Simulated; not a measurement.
## Monolayer Fe3Se4: surface electronic structure

Aim: the bands that angle-resolved photoemission would see on monolayer Fe3Se4, and the vacuum level.

Calculated with an electronic-structure code; DFT, LDA, plane-wave PAW, default files, scalar-relativistic.

## 1. Set-up

The structure is trigonal, space group P-3m1 (No. 164). Conventional cell: a = 3.511 Å, b = 3.511 Å, c = 11.584 Å, α = 90.00°, β = 90.00°, γ = 120.00°. Se has 3 Fe at 2.39 Å nearest. Se has 6 Fe at 2.48 to 2.53 Å nearest. Fe has 6 Se at 2.39 to 2.48 Å nearest. Nearest to Fe lie 6 Se at 2.53 Å. Farther neighbours and most contacts between anions are not listed.

## 2. The crystal that the slab is cut from

The crystal itself, as given and without relaxation, is the reference for what the surface changes.

Contents of input.yaml:

```yaml
crystal:
  lattice:
    - [3.511447851, 0.0, 0.0]
    - [-1.7557239255, 3.041003043, 0.0]
    - [0.0, 0.0, 11.58449]
  atoms:
    - { symbol: Se, position: [0.3333333333, 0.6666666667, 0.864305] }
    - { symbol: Se, position: [0.6666666667, 0.3333333333, 0.135695] }
    - { symbol: Se, position: [0.6666666667, 0.3333333333, 0.63114] }
    - { symbol: Se, position: [0.3333333333, 0.6666666667, 0.36886] }
    - { symbol: Fe, position: [0.0, 0.0, 0.754255], spin: 3.0 }
    - { symbol: Fe, position: [0.0, 0.0, 0.5], spin: 3.0 }
    - { symbol: Fe, position: [0.0, 0.0, 0.245745], spin: 3.0 }
magnetization:
  spin_polarized: true
kpoints:
  mp_grid: { grid: [12, 12, 4] }
scf:
  occupations: { method: fermi_dirac, width: 0.05 }
  n_extra_bands: 12
hamiltonian:
  xc: lda
  pseudopotentials: { kind: paw }
output:
  forces: true
  stress: true
  dos:
    projected: true
    de: 0.05
    e_range: [-30, 12]
    nscf_kmesh: { grid: [18, 18, 6] }
```

The run is started by

```bash
$ dft run input.yaml --threads 4 --pin off --max-ram 14336MiB --backend cpu --events-out ev --progress --plain --runs-dir out
```

Numbers of over 12 decimals in the logs are rounded to 6 here.

What it wrote:

```text
Warning: the band count 68 (scf.n_extra_bands) hosts the net moment |M| = 9.0000 μB (N_el = 112) but caps the reachable moment at 2·n_bands − N_el = 24.0000 μB, below the 73 bands that the automatic rule leaves for it — a moment growing past the seed, or the majority channel's smearing tail, pins there with fewer empty majority states than that count leaves; raise or omit scf.n_extra_bands unless the cap is intended
scf.n_extra_bands = 12 over 56 filled bands (N_el = 112.0): the run solves 68 bands
Engine: dft, x86_64-unknown-linux-gnu
Pseudopotentials: kind: paw
Pseudopotential: Se, paw, valence charge 16, recommended cutoff 420 eV (normal), Se.paw
Pseudopotential: Fe, paw, valence charge 16, recommended cutoff 420 eV (normal), Fe.paw
Functional definition: SPW92
  exchange = slater_x
  correlation = pw_c
Crystal: 7 atoms, lattice volume = 123.703 Å³
Basis set: ecut = 420 eV, 2385 PW (Γ)
Bands: 68, of which v1, the nominal top of the filled ones, is band 56 counted from 1 (55 counted from 0)
Symmetry: 12 space group operations
Space group: P-3m1 (ITA 164), of the structure as read, at distance tolerance 5.0e-5 Å
Magnetic group: BNS 164.85 (UNI 1315), of the structure as read, at distance tolerance 5.0e-5 Å
k-points: 69 of 576
Non-local potential: Se, projectors of the file, l = 0: 2, l = 1: 2, l = 2: 3, l = 3: 1
Non-local potential: Fe, projectors of the file, l = 0: 3, l = 1: 2, l = 2: 3, l = 3: 1
PAW form: soft (Blöchl's): semilocal exchange-correlation on the pseudo side does not see the compensation charge
PAW frozen core: Se, regenerated for the run's functional, and the local potential with it (the file was generated under x = pbe(κ = 0.804, μ = 0.219515), c = pbe(β = 0.066725))
PAW frozen core: Fe, regenerated for the run's functional, and the local potential with it (the file was generated under x = pbe(κ = 0.804, μ = 0.219515), c = pbe(β = 0.066725))
PAW one-centre angular grid: Se, 590 points (default); XC on 64 Gauss nodes
PAW one-centre angular grid: Fe, 590 points (default); XC on 64 Gauss nodes
Initial density: superposition of atomic densities (chi_scale 0.1, normalization cell, long waves kept (reshape's long-wave potential 0.71 eV rms))
Starting moments: Σ|m| = 9 μB on 3 of 7 sites
Initial wavefunctions: pseudopotential atomic-orbital guess
Functional: x = slater, c = lda
SCF iter   1: F=—  HF=-34790.971526 eV  |F-HF|=—  |Δ(HF+E_count)|=         —  Δρ=8.28e-2 (↑5.34e-2 ↓8.28e-2)  dr2=2.29e1  dr2_m=4.06e0  M=5.459 μB ∫|m|=5.977 μB  β_m=0.30  ethr=3.10e-3  ⟨swp⟩=6.0  Hψ=32371  notcnv=0  defer=3
Mixer restart at iter 1: flushing history
preconditioner: auto → Kerker (q_TF=auto, 2.683 Å⁻¹)  [metal: Δε(μ)=0.001 eV  Ē_g=7.627 eV  σ=0.050 eV  W_gap=0.01  n_scr=50 (ndim 8)  ℏωp=23.1 eV  f_vac=0.046  D(μ)=10.65/eV (n_scr^D=134)]
spin=Collinear: Kerker preconditioning applied to the charge; magnetization (m = ρ↑ − ρ↓) channel mixes plain (no charge-response kernel on spin).
SCF iter   2: F=—  HF=-34793.429703 eV  |F-HF|=—  |Δ(HF+E_count)|=    2.46e0  Δρ=5.98e-2 (↑4.64e-2 ↓5.98e-2)  dr2=1.27e1  dr2_m=2.66e0  M=5.289 μB ∫|m|=5.750 μB  β_m=0.65  ethr=3.10e-3  ⟨swp⟩=2.8  Hψ=14525  notcnv=0  defer=428
SCF iter   3: F=—  HF=-34794.930403 eV  |F-HF|=—  |Δ(HF+E_count)|=    1.50e0  Δρ=3.79e-2 (↑2.33e-2 ↓3.79e-2)  dr2=1.02e1  dr2_m=1.15e-1  M=4.712 μB ∫|m|=5.063 μB  β_m=0.55  ethr=3.10e-3  ⟨swp⟩=2.7  Hψ=19338  notcnv=0  defer=446
SCF iter   4: F=—  HF=-34793.539257 eV  |F-HF|=—  |Δ(HF+E_count)|=    1.39e0  Δρ=1.05e-2 (↑8.35e-3 ↓1.05e-2)  dr2=9.42e-1  dr2_m=2.47e-2  M=4.562 μB ∫|m|=4.803 μB  β_m=0.78  ethr=3.10e-3  ⟨swp⟩=3.0  Hψ=19764  notcnv=0  defer=460
SCF iter   5: F=—  HF=-34793.969454 eV  |F-HF|=—  |Δ(HF+E_count)|=   4.30e-1  Δρ=1.57e-2 (↑1.09e-2 ↓1.57e-2)  dr2=4.41e-1  dr2_m=1.28e-1  M=5.064 μB ∫|m|=5.259 μB  β_m=0.89  ethr=8.41e-4  ⟨swp⟩=2.2  Hψ=14038  notcnv=0  defer=451
SCF iter   6: F=—  HF=-34794.005146 eV  |F-HF|=—  |Δ(HF+E_count)|=   3.57e-2  Δρ=1.18e-2 (↑1.08e-2 ↓1.18e-2)  dr2=6.51e-1  dr2_m=1.14e-3  M=5.091 μB ∫|m|=5.325 μB  β_m=0.74  ethr=3.94e-4  ⟨swp⟩=3.0  Hψ=19178  notcnv=0  defer=451
SCF iter   7: F=—  HF=-34793.978376 eV  |F-HF|=—  |Δ(HF+E_count)|=   2.68e-2  Δρ=9.23e-3 (↑2.85e-3 ↓9.23e-3)  dr2=3.71e-1  dr2_m=2.06e-2  M=5.112 μB ∫|m|=5.347 μB  β_m=0.65  ethr=3.94e-4  ⟨swp⟩=3.0  Hψ=14899  notcnv=0  defer=429
SCF iter   8: F=—  HF=-34793.950257 eV  |F-HF|=—  |Δ(HF+E_count)|=   2.81e-2  Δρ=6.67e-3 (↑2.38e-3 ↓6.67e-3)  dr2=1.22e-1  dr2_m=1.22e-2  M=5.151 μB ∫|m|=5.374 μB  β_m=0.70  ethr=3.31e-4  ⟨swp⟩=2.0  Hψ=10326  notcnv=0  defer=429
SCF iter   9: F=—  HF=-34793.948629 eV  |F-HF|=—  |Δ(HF+E_count)|=   1.63e-3  Δρ=2.94e-3 (↑1.33e-3 ↓2.94e-3)  dr2=3.18e-2  dr2_m=2.13e-3  M=5.158 μB ∫|m|=5.374 μB  β_m=0.85  ethr=1.09e-4  ⟨swp⟩=2.0  Hψ=10593  notcnv=0  defer=429
SCF iter  10: F=—  HF=-34793.950242 eV  |F-HF|=—  |Δ(HF+E_count)|=   1.61e-3  Δρ=5.60e-4 (↑5.60e-4 ↓3.86e-4)  dr2=1.92e-3  dr2_m=1.91e-5  M=5.150 μB ∫|m|=5.363 μB  β_m=0.80  ethr=2.84e-5  ⟨swp⟩=2.0  Hψ=11919  notcnv=0  defer=429
SCF iter  11: F=—  HF=-34793.950144 eV  |F-HF|=—  |Δ(HF+E_count)|=   9.75e-5  Δρ=3.34e-4 (↑1.33e-4 ↓3.34e-4)  dr2=1.47e-4  dr2_m=4.11e-5  M=5.148 μB ∫|m|=5.361 μB  β_m=0.78  ethr=1.72e-6  ⟨swp⟩=2.0  Hψ=14728  notcnv=0  defer=429
SCF iter  12: F=—  HF=-34793.950173 eV  |F-HF|=—  |Δ(HF+E_count)|=   2.91e-5  Δρ=2.49e-4 (↑6.80e-5 ↓2.49e-4)  dr2=8.39e-5  dr2_m=2.09e-5  M=5.147 μB ∫|m|=5.359 μB  β_m=0.88  ethr=1.31e-7  ⟨swp⟩=2.0  Hψ=15473  notcnv=0  defer=429
SCF iter  13: F=—  HF=-34793.950184 eV  |F-HF|=—  |Δ(HF+E_count)|=   1.08e-5  Δρ=9.55e-5 (↑5.13e-5 ↓9.55e-5)  dr2=2.68e-5  dr2_m=1.19e-6  M=5.148 μB ∫|m|=5.359 μB  β_m=0.94  ethr=7.49e-8  ⟨swp⟩=2.0  Hψ=16034  notcnv=0  defer=429
SCF iter  14: F=—  HF=-34793.950183 eV  |F-HF|=—  |Δ(HF+E_count)|=   6.48e-7  Δρ=6.19e-5 (↑3.14e-5 ↓6.19e-5)  dr2=6.26e-6  dr2_m=1.57e-6  M=5.147 μB ∫|m|=5.358 μB  β_m=0.97  ethr=2.39e-8  ⟨swp⟩=2.5  Hψ=17883  notcnv=0  defer=429
SCF iter  15: F=—  HF=-34793.950185 eV  |F-HF|=—  |Δ(HF+E_count)|=   1.27e-6  Δρ=2.29e-5 (↑2.29e-5 ↓2.20e-5)  dr2=2.65e-6  dr2_m=1.18e-7  M=5.147 μB ∫|m|=5.358 μB  β_m=0.83  ethr=5.59e-9  ⟨swp⟩=2.0  Hψ=13925  notcnv=0  defer=429
SCF iter  16: F=—  HF=-34793.950184 eV  |F-HF|=—  |Δ(HF+E_count)|=   4.38e-7  Δρ=1.79e-5 (↑7.62e-6 ↓1.79e-5)  dr2=8.04e-7  dr2_m=3.88e-8  M=5.147 μB ∫|m|=5.358 μB  β_m=0.87  ethr=2.37e-9  ⟨swp⟩=2.0  Hψ=16350  notcnv=0  defer=429
SCF iter  17: F=—  HF=-34793.950184 eV  |F-HF|=—  |Δ(HF+E_count)|=   7.41e-8  Δρ=7.64e-6 (↑6.05e-6 ↓7.64e-6)  dr2=2.41e-7  dr2_m=1.23e-9  M=5.147 μB ∫|m|=5.358 μB  β_m=0.74  ethr=7.18e-10  ⟨swp⟩=2.0  Hψ=12784  notcnv=0  defer=429
SCF iter  18: F=—  HF=-34793.950184 eV  |F-HF|=—  |Δ(HF+E_count)|=   1.46e-8  Δρ=1.61e-6 (↑1.61e-6 ↓1.49e-6)  dr2=1.21e-8  dr2_m=3.62e-10  M=5.147 μB ∫|m|=5.358 μB  β_m=0.68  ethr=2.15e-10  ⟨swp⟩=2.1  Hψ=12283  notcnv=0  defer=429
SCF iter  19: F=-34793.950184 eV  HF=-34793.950184 eV  |F-HF|=3.69e-9  |Δ(HF+E_count)|=   1.28e-9  Δρ=1.08e-6 (↑7.97e-7 ↓1.08e-6)  dr2=5.17e-9  dr2_m=1.00e-10  M=5.147 μB ∫|m|=5.358 μB  ethr=1.08e-11  ⟨swp⟩=8.1  Hψ=34383  notcnv=0
SCF 1 converged in 19 iterations: F = -34793.950184 eV  dr2 = 5.17e-9
  greatest PAW one-centre occupation: 1.005 electrons in one spin orbital (limit 2), on the Fe atom at site 5 (counted from 0), in its partial waves of l = 1
NSCF: frozen V_eff on 202 k-points
SCF converged after 19 iterations
Magnetization: 5.1472 μB (58.5736 up, 53.4264 down)
Absolute magnetization: 5.3499 μB (∫|ρ↑−ρ↓|, with the PAW one-centre terms)
Spin contamination: 0.1316 ħ² per cell (⟨S²⟩ above its minimum at these occupations)
Per-site moments (μB) at R_I (Å): [(-0.015134, 0.987883), (-0.015134, 0.987883), (0.045892, 1.022485), (0.045892, 1.022485), (1.194019, 0.987883), (2.518072, 1.045020), (1.194019, 0.987883)]
Free energy (F): -34793.950184 eV
Harris-Foulkes:  -34793.950184 eV  (|F-HF|=3.69e-9)
Internal energy: -34793.883770 eV  (E = F + TS)
E sigma→0 (E₀):  -34793.916977 eV
Entropy (-TS):   -0.066414 eV (-9.488 meV/atom)
Fermi energy:    12.007694 eV
--- Per-component energies (eV) ---
  E_band       = -2279.185640
  E_kinetic    = 1529.851184
  E_local      = -19122.338055  (includes V_loc(G=0)·N_el)
  E_nonlocal   = -1674.874819
  E_hartree    = 8944.649285
  E_xc         = -763.736544
  E_vxc        = -846.201434  (∫ρ·V_xc dr)
  E_paw        = -11232.519973  (= ΣΔE_a)
  E_vpaw       = -54.914498  (= ΣTr[D̂ρ^β])
  E_aug_tail   = 0.000050  (compensation charges beyond the density's cutoff)
  E_ewald      = -12484.988955
  E_core_change = 10.074056  (= ΣΔE_core)
  E_smearing   = -0.066414  (= −TS)
  E_closure    = 0.000000  (closes the sum)
  Σ components = -34793.950184   (vs F -34793.950184, Δ=0.00e0)
--- Forces (eV/Å), atoms counted from 1 ---
  atom   1  Se    -0.00000000     0.00000000    -0.64851612
  atom   2  Se    -0.00000000    -0.00000000     0.64851612
  atom   3  Se     0.00000000     0.00000000    -0.04021725
  atom   4  Se     0.00000000    -0.00000000     0.04021725
  atom   5  Fe     0.00000000    -0.00000000     0.08591586
  atom   6  Fe     0.00000000     0.00000000     0.00000000
  atom   7  Fe    -0.00000000     0.00000000    -0.08591586
  max |Σ_I F_I| component: 1.73e-18 eV/Å
--- Stress (GPa, compression-positive) ---
       -8.984604       0.000000       0.000000
        0.000000      -8.984604      -0.000000
        0.000000      -0.000000      -9.957675
  P = ⅓ Tr σ = -9.3090 GPa (-93.090 kbar)
--- Band table (eV; the first three rows and the last of 138) ---
  k-point 0 ↑: bands = [... 52 lower, 10.7323, 11.0572, 11.4528, 11.4528, 11.9607, 12.3661, 12.3661, 13.9585, ... 8 higher]
  k-point 1 ↑: bands = [... 52 lower, 10.7268, 10.9441, 11.4367, 11.4367, 11.7834, 12.3951, 12.3951, 13.8792, ... 8 higher]
  k-point 2 ↑: bands = [... 52 lower, 10.5294, 10.7596, 11.4213, 11.4213, 11.6332, 12.4239, 12.4239, 13.8277, ... 8 higher]
  k-point 68 ↓: bands = [... 52 lower, 11.8701, 11.8701, 12.2172, 12.3554, 12.3554, 12.5787, 12.5787, 13.4023, ... 8 higher]
```

It took 65 s on 4 threads of Intel Xeon at 2.70GHz, shared host; peak memory 1.6 GiB.

This step gave:

```yaml
free_energy: -34793.9502 eV
energy_at_zero_smearing: -34793.9170 eV
smearing_term_ts: 0.06641 eV
fermi_energy: 12.01 eV
magnetization: 5.147 μB
absolute_magnetization: 5.350 μB
site_moments: -0.01513, -0.01513, 0.04589, 0.04589, 1.194, 2.518, 1.194 μB
symmetry_operations: 12
pressure: -9.309 GPa
zero_of_energy: Fermi level
share_of_occupied_states_in_no_projected_shell: 0.0121 of the occupied states in the window
dos_at_the_fermi_level: 6.209 states/eV/cell
```

Recipe: projected DOS times atomic cross section and asymmetry factor (unpolarised light, 54.7° from the beam), occupied states only, Fermi edge at 77 K, a Lorentzian width of 0.05 eV growing by 0.05 eV per eV of binding energy, and a resolution of 0.15 eV. Curves are cut 10 eV under the photon energy, above any shell that the free atom's threshold puts out of reach, or at the lower edge of the window: 11.2 eV at 21.2 eV, 17.1 eV at 100 eV, 17.1 eV at 400 eV, 17.1 eV at 1486.7 eV and 17.1 eV at 9251.7 eV. Matrix elements of the solid and inelastic losses aren't modelled, nor non-dipole terms, which matter above 3 keV.

Share of each shell in the spectrum's area (%), by photon energy:

```csv
shell,21.2 eV,100 eV,400 eV,1486.7 eV,9251.7 eV
Se 4s,0.0,2.8,8.5,27.8,64.2
Se 4p,65.3,2.7,15.5,41.8,30.6
Fe 4s,0.1,0.3,0.7,1.9,3.3
Fe 3d,34.5,94.2,75.2,28.4,1.8
```

Cross sections used, in Mb an electron:

| shell | 21.2 eV | 100 eV | 400 eV | 1486.7 eV | 9251.7 eV |
| --- | --- | --- | --- | --- | --- |
| Se 4s | - | 0.065 | 0.0099 | 0.0011 | 2.4e-5 |
| Se 4p | 2.0 | 0.027 | 0.0076 | 6.9e-4 | 4.9e-6 |
| Fe 4s | 0.051 | 0.026 | 0.0034 | 3.2e-4 | 5.5e-6 |
| Fe 3d | 0.89 | 0.76 | 0.031 | 3.9e-4 | 2.3e-7 |

This run is spin-polarised, with a net moment of 5.15 μB a cell. At the Fermi level the DOS is 6.21 states/eV a cell, and on the broadened curves Fe 3d holds 81 % of the total there.

[end of part 1 of 4]

[Logs are printed without paths, hosts, clocks, repeated set-up lines and the standing remarks that a program may print on its own settings, such as how far it seeks lower states.]

[Hosts, paths, dates, database ids (printed as entryN), source tags and the programs' standing remarks are cut or masked in the printed files.]

[Maps of the electrostatic potential energy from the program leave out the sawtooth potential of an applied field or a dipole correction, so their vacuum need not be flat; work functions include it.]
